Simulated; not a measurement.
# Bilayer GaSe: surface electronic structure, part 3 of 3

Wanted: the bands by layer, the work function or ionisation potential, and valence spectra of bilayer GaSe.

What experiments report for this system:
- Band energy, valence band maximum against Fermi level, 3 tetralayers: -1.3 eV (ARPES, 60 eV photons; MBE grown on bilayer graphene; 300 K; relative to Fermi level, so depends on doping and band alignment with the graphene substrate). “Tunable Quasiparticle Band Gap in Few Layer GaSe/graphene Van der Waals Heterostructures”, 2017, arxiv:1707.01288.

DFT, PBE, plane-wave PAW, default files, scalar-relativistic (the session's first sound run).

So far, gap on the k-mesh (eV): step 2 (the crystal that the slab is cut from) 1.21.

## 4. Layer-resolved bands, DOS and potential (continued)

Regions along c: top from 17.9 to 24.3 Å, middle from 11.5 to 16.3 Å.

States with weight above 0.08 nearest the zero at K of the zone, within the window kept, -7.1 to 5.1 eV (levels that the program groups as degenerate share a row):

| E (eV) | weight, total | weight, top | weight, middle |
| --- | --- | --- | --- |
| -4.25 | 1.00 | 0.14 | 0.53 |
| -4.12 | 1.00 | 0.29 | 0.28 |
| -3.83 | 1.00 | 0.36 | 0.24 |
| -3.70 | 1.00 | 0.21 | 0.45 |
| -2.52 | 2.00 | 0.38 | 0.73 |
| -1.98 | 2.00 | 0.67 | 0.34 |
| -1.64 | 2.00 | 0.46 | 0.68 |
| 2.03 | 1.00 | 0.22 | 0.22 |
| 2.35 | 1.00 | 0.28 | 0.15 |
| 3.02 | 2.00 | 0.49 | 0.56 |

States with weight above 0.08 nearest the zero at Γ of the zone, within the window kept, -7.1 to 5.1 eV (levels that the program groups as degenerate share a row):

| E (eV) | weight, total | weight, top | weight, middle |
| --- | --- | --- | --- |
| -0.86 | 2.00 | 0.14 | 1.47 |
| -0.84 | 1.00 | 0.24 | 0.31 |
| -0.77 | 2.00 | 0.57 | 0.72 |
| -0.69 | 2.00 | 0.85 | 0.26 |
| -0.64 | 2.00 | 0.43 | 0.99 |
| -0.05 | 1.00 | 0.28 | 0.29 |
| 1.69 | 1.00 | 0.27 | 0.34 |
| 2.24 | 1.00 | 0.27 | 0.30 |
| 2.80 | 1.00 | 0.17 | 0.49 |
| 2.85 | 1.00 | 0.27 | 0.34 |

States with weight above 0.08 nearest the zero at M of the zone, within the window kept, -7.1 to 5.1 eV (levels that the program groups as degenerate share a row):

| E (eV) | weight, total | weight, top | weight, middle |
| --- | --- | --- | --- |
| -2.22 | 1.00 | 0.31 | 0.27 |
| -2.11 | 1.00 | 0.30 | 0.30 |
| -1.96 | 1.00 | 0.11 | 0.51 |
| -1.95 | 1.00 | 0.39 | 0.20 |
| -1.85 | 1.00 | 0.20 | 0.49 |
| -1.80 | 1.00 | 0.34 | 0.14 |
| -1.53 | 1.00 | 0.26 | 0.25 |
| 1.74 | 1.00 | 0.21 | 0.42 |
| 1.92 | 1.00 | 0.24 | 0.24 |
| 2.19 | 1.00 | 0.24 | 0.33 |

The largest force component on a free atom is 0.083 eV/Å. The relaxation held a dispersion term that this run leaves out, so the two needn't agree; the term doesn't enter the levels.

## 5. With PBEsol

This step: DFT, PBEsol, plane-wave PAW, default files, scalar-relativistic.

The run is repeated with PBEsol on the same cell, to see how much the levels hang on the functional.

Contents of input.yaml:

```yaml
crystal:
  lattice:
    - [3.742, 0.0, 0.0]
    - [-1.871, 3.240667061, 0.0]
    - [0.0, 0.0, 27.7352]
  atoms:
    - { symbol: Se, position: [0.3333333333, 0.6666666667, 0.7313116073] }
    - { symbol: Ga, position: [0.6666666667, 0.3333333333, 0.6882273272] }
    - { symbol: Ga, position: [0.6666666667, 0.3333333333, 0.600159636] }
    - { symbol: Se, position: [0.3333333333, 0.6666666667, 0.5571945805] }
    - { symbol: Se, position: [0.6666666667, 0.3333333333, 0.4428054195] }
    - { symbol: Ga, position: [0.3333333333, 0.6666666667, 0.399840364] }
    - { symbol: Ga, position: [0.3333333333, 0.6666666667, 0.3117726728] }
    - { symbol: Se, position: [0.6666666667, 0.3333333333, 0.2686883927] }
kpoints:
  mp_grid: { grid: [12, 12, 1] }
scf:
  occupations: { method: fermi_dirac, width: 0.02 }
  n_extra_bands: 12
hamiltonian:
  xc: pbesol
  pseudopotentials: { kind: paw }
output:
  forces: true
  write_potential: true
  volumetric_format: []
  eigenstates:
    kpoints:
      - [0.33333333, 0.33333333, 0.0]
      - [0.31666667, 0.31666667, 0.0]
      - [0.3, 0.3, 0.0]
      - [0.28333333, 0.28333333, 0.0]
      - [0.26666667, 0.26666667, 0.0]
      - [0.25, 0.25, 0.0]
      # [... 40 more points ...]
      - [0.36666667, 0.26666667, 0.0]
      - [0.35, 0.3, 0.0]
    e_range: [-8.0, 6.0]
    unfold:
      supercell_matrix: [[1, 0, 0], [0, 1, 0], [0, 0, 1]]
      layers:
        axis: 3
        edges: [0.124467, 0.355806, 0.412881, 0.587119, 0.644193, 0.875532]
```

Run with:

```bash
$ dft run input.yaml --threads 4 --pin off --max-ram 14336MiB --backend cpu --events-out ev --progress --plain --runs-dir out
```

Numbers of over 12 decimals in the logs are rounded to 6 here.

Log:

```text
[...]
Crystal: 8 atoms, lattice volume = 336.333 Å³
Basis set: ecut = 420 eV, 6597 PW (Γ), exchange–correlation on 54×54×384 points (8 copies of the dense FFT grid, shifted against one another)
Bands: 70, of which v1, the nominal top of the filled ones, is band 58 counted from 1 (57 counted from 0)
Symmetry: 12 space group operations
[...]
k-points: 19 of 144
[...]
SCF iter   1: F=—  HF=-36674.060778 eV  |F-HF|=—  |Δ(HF+E_count)|=         —  Δρ=2.50e-3  dr2=5.55e-2  ethr=1.77e-3  ⟨swp⟩=6.8  Hψ=5407  notcnv=0  defer=5
[...]
SCF iter   8: F=-36674.050458 eV  HF=-36674.050458 eV  |F-HF|=5.44e-8  |Δ(HF+E_count)|=   4.94e-7  Δρ=3.46e-6  dr2=2.99e-8  ethr=8.62e-11  ⟨swp⟩=16.3  Hψ=10663  notcnv=0
SCF 1 converged in 8 iterations: F = -36674.050458 eV  dr2 = 2.99e-8
[...]
WARN: The input density's exchange-correlation potential varies sharply where the density is thin. Do not read a vacuum level from v_tot or v_xc, or from such a field of the output density. On a cell that repeats whose density bears no net charge and no dipole along the vacuum's axis use v_es (v_loc + v_h of the components); under efield.dipole_correction with no amplitude use v_es + v_field, which holds any external [...]
SCF converged after 8 iterations
Free energy (F): -36674.050458 eV
[...]
Internal energy: -36674.050458 eV  (E = F + TS)
E sigma→0 (E₀):  -36674.050458 eV
Fermi energy:    2.450651 eV
[...]
--- Forces (eV/Å), atoms counted from 1 ---
  atom   1  Se    -0.00000000    -0.00000000    -0.17717843
  atom   2  Ga     0.00000000     0.00000000     0.09668312
  atom   3  Ga    -0.00000000     0.00000000    -0.04476841
  atom   4  Se     0.00000000    -0.00000000     0.17571620
  atom   5  Se    -0.00000000     0.00000000    -0.17571620
  atom   6  Ga     0.00000000    -0.00000000     0.04476841
  atom   7  Ga     0.00000000    -0.00000000    -0.09668312
  atom   8  Se     0.00000000     0.00000000     0.17717843
  max |Σ_I F_I| component: 5.55e-17 eV/Å
--- Band table (eV; the first three rows and the last of 19) ---
  k-point 0: bands = [... 54 lower, 0.9305, 0.9818, 0.9818, 1.5751, 3.2361, 3.8006, 4.3262, 4.3749, ... 8 higher]
  k-point 1: bands = [... 54 lower, 0.8184, 0.8775, 0.9994, 1.6278, 3.7648, 4.1847, 4.7707, 4.8327, ... 8 higher]
  k-point 2: bands = [... 54 lower, 0.5410, 0.6143, 1.0527, 1.5484, 4.3979, 4.5415, 4.6274, 4.8266, ... 8 higher]
  k-point 18: bands = [... 54 lower, -0.3727, -0.3727, -0.0225, -0.0225, 3.5716, 3.8959, 4.6136, 4.6136, ... 8 higher]
```

It took 18 s on 4 threads of Arm Neoverse V2, shared host; peak memory 1.1 GiB.

This step gave:

| Property | Result |
| --- | --- |
| free energy | -36674.0505 eV |
| Fermi energy | 2.451 eV |
| gap on the k-mesh | 1.608 eV |
| ionisation potential, upper face | 5.522 eV |
| upper vacuum level less the lowest empty level (Kohn–Sham affinity) | 3.914 eV |
| ionisation potential, lower face | 5.522 eV |

A(k,E), total over k along the path and E. Zero: valence-band maximum.

Values in eV⁻¹, 12 rows by 16 columns, each cell a mean:
```
1.3 2.1 3.7 4.1 4.4 4.1 2.8 3.4 4.7 4.5 2.7 1.8 1.7 1.6 3.1 1.4
2.3 1.7 1.4 1.9 2.1 2.9 3.4 3.3 2.3 1.5 2.9 3.5 3.6 3.8 2.1 2.3
1.8 2.3 3.7 3.5 3.5 2.6 1.7 2.0 3.1 2.2 0.6 0.3 0.4 0.6 1.4 1.8
1.8 1.5 0.4 0.2 0.2 1.2 1.9 1.7 0.6 1.5 3.1 3.4 3.3 3.2 2.3 1.8
0.1 0.1 0.1 0.1 0.1 0.1 0.4 0.2 0.1 0.1 0.2 0.2 0.4 0.2 0.1 0.1
0.1 0.1 0.2 0.9 1.3 1.4 1.6 1.5 1.3 1.1 0.3 0.1 0.1 0.1 0.1 0.1
1.0 1.6 1.8 1.3 3.2 5.9 7.2 7.1 4.4 3.6 2.7 1.8 1.0 1.0 1.1 0.9
3.9 2.3 2.7 4.5 3.4 1.8 0.2 0.6 3.0 2.2 3.9 5.4 6.1 5.4 3.5 4.0
1.6 4.0 4.3 2.4 1.4 0.9 0.9 0.9 0.9 2.2 1.6 1.4 1.8 2.5 3.4 1.5
2.7 1.3 0.4 1.4 1.7 1.1 0.9 1.0 1.4 1.8 1.1 0.7 0.3 0.3 1.3 2.7
0.9 1.4 1.7 0.7 0.1 0.1 0.1 0.1 0.1 0.3 1.6 1.1 0.2 0.3 0.5 0.8
2.5 2.0 1.8 1.7 1.7 1.7 1.7 1.7 1.7 1.8 1.8 2.0 2.0 2.0 2.3 2.5
```
Columns: k along the path (Å⁻¹) from 0 to 2.65; rows upwards: E (eV) from -6.88 to 5.79.

Peaks of A(k,E) at the labelled points: for each region the eleven nearest the zero at most, each over 6 % of that point's highest, and the highest may be left out; weight and spread sum the levels within three half widths or 0.3 eV, so near peaks share levels. Peaks of the spectral function, the first 40 of 96 rows:

| point | weight on | E (eV) | A (1/eV) | weight near the peak | rms spread of levels (eV) |
| --- | --- | --- | --- | --- | --- |
| K | total | -4.28 | 5.435 | 2 | 0.065 |
| K | total | -4.18 | 5.587 | 2 | 0.065 |
| K | total | -3.86 | 5.582 | 2 | 0.066 |
| K | total | -3.76 | 5.444 | 2 | 0.066 |
| K | total | -2.54 | 8.232 | 2 | 0 |
| K | total | -2 | 8.553 | 2 | 0 |
| K | total | -1.66 | 8.406 | 2 | 0 |
| K | total | 1.94 | 4.283 | 1 | 0 |
| K | total | 2.26 | 4.328 | 1 | 0 |
| K | total | 2.98 | 8.075 | 2 | 0 |
| K | total | 4.3 | 8.121 | 2 | 0 |
| K | top | -4.16 | 1.48 | 0.797 | 0.171 |
| K | top | -3.88 | 1.737 | 0.853 | 0.168 |
| K | top | -2.54 | 1.618 | 0.386 | 0 |
| K | top | -2 | 2.765 | 0.662 | 0 |
| K | top | -1.66 | 1.953 | 0.455 | 0 |
| K | top | 1.94 | 0.939 | 0.215 | 0 |
| K | top | 2.26 | 1.176 | 0.276 | 0 |
| K | top | 2.98 | 1.991 | 0.493 | 0 |
| K | top | 4.3 | 2.066 | 0.508 | 0 |
| K | top | 4.7 | 1.151 | 0.266 | 0 |
| K | top | 5.44 | 1.009 | 0.245 | 0 |
| K | middle | -4.28 | 2.455 | 0.796 | 0.062 |
| K | middle | -3.76 | 2.192 | 0.703 | 0.062 |
| K | middle | -2.54 | 2.953 | 0.726 | 0 |
| K | middle | -2 | 1.571 | 0.343 | 0 |
| K | middle | -1.66 | 2.779 | 0.677 | 0 |
| K | middle | 1.94 | 0.93 | 0.22 | 0 |
| K | middle | 2.26 | 0.688 | 0.152 | 0 |
| K | middle | 2.98 | 2.259 | 0.562 | 0 |
| K | middle | 4.3 | 1.556 | 0.378 | 0 |
| K | middle | 4.7 | 1.227 | 0.289 | 0 |
| K | middle | 5.44 | 0.912 | 0.219 | 0 |
| Γ | total | -4.1 | 4.089 | 1 | 0 |
| Γ | total | -3.52 | 4.051 | 1 | 0 |
| Γ | total | -0.7 | 20.11 | 9 | 0.086 |
| Γ | total | -0.06 | 4.481 | 1 | 0 |
| Γ | total | 1.6 | 4.15 | 1 | 0 |
| Γ | total | 2.18 | 4.227 | 1 | 0 |
| Γ | total | 2.72 | 7.453 | 2 | 0.024 |

From the valence-band maximum. Table of planar mean, electrostatic potential by z:

| z (Å) | planar mean, electrostatic potential (eV) |
| --- | --- |
| 0 | 5.52 |
| 1 | 5.52 |
| 2 | 5.52 |
| 3 | 5.52 |
| 4 | 5.52 |
| 5 | 5.49 |
| 6 | 4.93 |
| 7 | -1.67 |
| 8 | -5.99 |
| 9 | -2.90 |
| 10 | 2.47 |
| 11 | -4.09 |
| 12 | -4.61 |
| 13 | 0.330 |
| 14 | 4.75 |
| 15 | -1.70 |
| 16 | -6.07 |
| 17 | -2.91 |
| 18 | 2.45 |
| 19 | -4.06 |
| 20 | -4.58 |
| 21 | 0.367 |
| 22 | 5.26 |
| 23 | 5.51 |
| 24 | 5.52 |
| 25 | 5.52 |
| 26 | 5.52 |
| 27 | 5.52 |

Levels are drawn here with a half width of 0.08 eV, so heights of A(k,E) don't compare between steps with other widths.

The two runs compared:

| quantity | this run | base run | difference |
| --- | --- | --- | --- |
| ionisation potential, upper face (eV) | 5.5218 | 5.493 | 0.0288 |
| upper vacuum level less the lowest empty level (Kohn–Sham affinity) (eV) | 3.9136 | 3.8067 | 0.107 |
| gap on the k-mesh (eV) | 1.6083 | 1.6862 | -0.0780 |

One result that differs is the gap on the k-mesh, 1.61 eV against 1.69 eV.

## 6. Maps in the surface zone

This step: DFT, PBE, plane-wave PAW, default files, scalar-relativistic.

Analysers record intensity over the zone at fixed energy, so the same weights are taken on a square grid of wave vectors.

input.yaml, the sections that differ from step 5:

```yaml
hamiltonian:
  xc: pbe
  pseudopotentials: { kind: paw }
output:
  forces: true
  write_potential: true
  volumetric_format: []
  eigenstates:
    kpoints:
      - [0.2841395, -0.2620231, 0.0]
      - [0.3557256, -0.2978161, 0.0]
      - [0.4273116, -0.3336092, 0.0]
      - [0.4988977, -0.3694022, 0.0]
      - [-0.4295163, -0.4051952, 0.0]
      - [-0.3579302, -0.4409882, 0.0]
      # [... 113 more points ...]
      - [-0.071586, 0.035793, 0.0]
      - [0.0, 0.0, 0.0]
    e_range: [-3.0, 1.5]
    unfold:
      supercell_matrix: [[1, 0, 0], [0, 1, 0], [0, 0, 1]]
      layers:
        axis: 3
        edges: [0.124467, 0.355806, 0.412881, 0.587119, 0.644193, 0.875532]
# crystal, kpoints, scf: as in step 5
```

Log:

```text
[...]
Crystal: 8 atoms, lattice volume = 336.333 Å³
Basis set: ecut = 420 eV, 6597 PW (Γ), exchange–correlation on 54×54×384 points (8 copies of the dense FFT grid, shifted against one another)
Bands: 70, of which v1, the nominal top of the filled ones, is band 58 counted from 1 (57 counted from 0)
Symmetry: 12 space group operations
[...]
k-points: 19 of 144
[...]
SCF iter   1: F=—  HF=-37013.043110 eV  |F-HF|=—  |Δ(HF+E_count)|=         —  Δρ=1.40e-3  dr2=1.97e-2  ethr=1.77e-3  ⟨swp⟩=7.1  Hψ=5151  notcnv=0  defer=5
[...]
SCF iter   8: F=-37013.037216 eV  HF=-37013.037216 eV  |F-HF|=4.91e-8  |Δ(HF+E_count)|=   6.13e-7  Δρ=3.28e-6  dr2=5.07e-8  ethr=8.62e-11  ⟨swp⟩=14.2  Hψ=10777  notcnv=0
SCF 1 converged in 8 iterations: F = -37013.037216 eV  dr2 = 5.07e-8
[...]
SCF converged after 8 iterations
Free energy (F): -37013.037216 eV
[...]
Internal energy: -37013.037216 eV  (E = F + TS)
E sigma→0 (E₀):  -37013.037216 eV
Fermi energy:    2.568637 eV
[...]
--- Forces (eV/Å), atoms counted from 1 ---
  atom   1  Se    -0.00000000    -0.00000000     0.08322135
  atom   2  Ga     0.00000000     0.00000000     0.07466643
  atom   3  Ga     0.00000000     0.00000000    -0.00758972
  atom   4  Se     0.00000000    -0.00000000     0.01796671
  atom   5  Se     0.00000000     0.00000000    -0.01796671
  atom   6  Ga    -0.00000000    -0.00000000     0.00758972
  atom   7  Ga     0.00000000    -0.00000000    -0.07466643
  atom   8  Se    -0.00000000     0.00000000    -0.08322135
  max |Σ_I F_I| component: 4.63e-18 eV/Å
--- Band table (eV; the first three rows and the last of 19) ---
  k-point 0: bands = [... 54 lower, 1.0165, 1.0634, 1.0634, 1.6580, 3.3939, 3.9457, 4.5040, 4.5528, ... 8 higher]
  k-point 1: bands = [... 54 lower, 0.9055, 0.9601, 1.0913, 1.7077, 3.9078, 4.3185, 4.9365, 4.9992, ... 8 higher]
  k-point 2: bands = [... 54 lower, 0.6305, 0.6991, 1.1430, 1.6269, 4.5321, 4.6696, 4.7787, 4.9753, ... 8 higher]
  k-point 18: bands = [... 54 lower, -0.2767, -0.2767, 0.0641, 0.0641, 3.7411, 4.0569, 4.7325, 4.7325, ... 8 higher]
```

Wall time 36 s (4 threads); peak memory 1.7 GiB.

Numbers from this step:

- free energy: -37013.0372 eV
- Fermi energy: 2.569 eV
- gap on the k-mesh: 1.686 eV
- ionisation potential, upper face: 5.493 eV
- upper vacuum level less the lowest empty level (Kohn–Sham affinity): 3.807 eV
- ionisation potential, lower face: 5.493 eV

A(k, E = -0.30 eV), top over kx and ky. Zero: valence-band maximum; centre [0, 0, 0]; axes [1, 0, 0], [0, 1, 0].

Ten even steps from '0' (0.031 eV⁻¹) to '9' (0.848 eV⁻¹):
```
310000000000000000013
510000000000000000015
620000000000000000026
510000000000000000015
310000000000000000013
100000001111100000001
000000014555410000000
000000146555641000000
000001364444463100000
000001554565455100000
000002644696446200000
000001554565455100000
000001364444463100000
000000146555641000000
000000014555410000000
100000001111100000001
310000000000000000013
510000000000000000015
620000000000000000026
510000000000000000015
310000000000000000013
```
Columns: kx (Å⁻¹) from -1.20 to 1.20; rows upwards: ky (Å⁻¹) from -1.20 to 1.20.

A(k, E = -0.80 eV), top over kx and ky. Zero: valence-band maximum; centre [0, 0, 0]; axes [1, 0, 0], [0, 1, 0].

Values in eV⁻¹, 12 rows by 16 columns, each cell a mean:
```
0.51 0.53 0.18 0.08 0.09 0.12 0.17 0.19 0.19 0.17 0.12 0.09 0.08 0.18 0.53 0.51
0.38 0.54 0.24 0.08 0.07 0.08 0.08 0.10 0.10 0.08 0.08 0.07 0.08 0.24 0.54 0.38
0.56 0.48 0.15 0.08 0.10 0.20 0.29 0.31 0.31 0.29 0.20 0.10 0.08 0.15 0.48 0.56
0.59 0.20 0.10 0.11 0.29 0.55 0.53 0.57 0.57 0.53 0.55 0.29 0.11 0.10 0.20 0.59
0.18 0.09 0.08 0.24 0.60 0.50 0.44 0.72 0.72 0.44 0.50 0.60 0.24 0.08 0.09 0.18
0.08 0.08 0.11 0.45 0.51 0.41 1.08 2.03 2.03 1.08 0.41 0.51 0.45 0.11 0.08 0.08
0.08 0.08 0.11 0.45 0.51 0.41 1.08 2.03 2.03 1.08 0.41 0.51 0.45 0.11 0.08 0.08
0.18 0.09 0.08 0.24 0.60 0.50 0.44 0.72 0.72 0.44 0.50 0.60 0.24 0.08 0.09 0.18
0.59 0.20 0.10 0.11 0.29 0.55 0.53 0.57 0.57 0.53 0.55 0.29 0.11 0.10 0.20 0.59
0.56 0.48 0.15 0.08 0.10 0.20 0.29 0.31 0.31 0.29 0.20 0.10 0.08 0.15 0.48 0.56
0.38 0.54 0.24 0.08 0.07 0.08 0.08 0.10 0.10 0.08 0.08 0.07 0.08 0.24 0.54 0.38
0.51 0.53 0.18 0.08 0.09 0.12 0.17 0.19 0.19 0.17 0.12 0.09 0.08 0.18 0.53 0.51
```
Columns: kx (Å⁻¹) from -1.20 to 1.20; rows upwards: ky (Å⁻¹) from -1.20 to 1.20.

Levels are drawn here with a half width of 0.2 eV, so heights of A(k,E) don't compare between steps with other widths.

In the map at -0.30 eV the intensity peaks 0.00 Å⁻¹ from the map's centre (the map runs past the first zone), and 20 % of the points pass 30 % of that peak; the grid step of 0.12 Å⁻¹ is coarse against sharp contours.

## 7. What came out

* ionisation potential: 5.49 eV
* electron affinity (Kohn–Sham): 3.81 eV

In words: The valence top of bilayer GaSe lies 5.49 eV below the vacuum and the lowest empty level 3.81 eV. The gap on the path is indirect, from a point between K and Γ to Γ. The scalar-relativistic gap is 0.47 eV wider than in the crystal as given, the usual direction, since the bands that disperse along the stacking narrow in few sheets; relaxation of the sheet may add to it. At 21.2 eV the valence spectrum has its highest listed peaks within 10.7 eV at 1.9 eV (Se 4p) and 3.5 eV (Se 4p). At 1486.7 eV the valence spectrum has its highest listed peaks within 13 eV at 1.9 eV (Se 4p), 3.5 eV (Se 4p), 6.5 eV (mixed, Ga 4s leading) and 12.3 eV (Se 4s), and the deeper Ga 3d line at 14.5 eV is higher still (without the spin–orbit splitting that a measurement shows). The shell named is the one with most of the intensity, cross sections included, not always the one with most states there. In the main run, from 1486.7 eV towards hard X-rays the Se 4s share grows by 42 points, as its cross section falls more slowly with photon energy than those of the shells it gains on. With PBEsol, the ionisation potential moves from 5.49 to 5.52 eV. No difference from the measured values is worked out, since they weren't matched one to one with these outputs. The in-plane lattice is the parent's, not this functional's own, and band edges are sensitive to such strain. Semilocal functionals put filled localised shells such as Ga 3d too near the top of the filled states. The affinity uses the Kohn–Sham gap, which is too small, so the true affinity is lower and the true ionisation potential usually higher.

[Logs are printed without paths, hosts, clocks, repeated set-up lines and the standing remarks that a program may print on its own settings, such as how far it seeks lower states.]

[Hosts, paths, dates, database ids (printed as entryN), source tags and the programs' standing remarks are cut or masked in the printed files.]

[Maps of the electrostatic potential energy from the program leave out the sawtooth potential of an applied field or a dipole correction, so their vacuum need not be flat; work functions include it.]
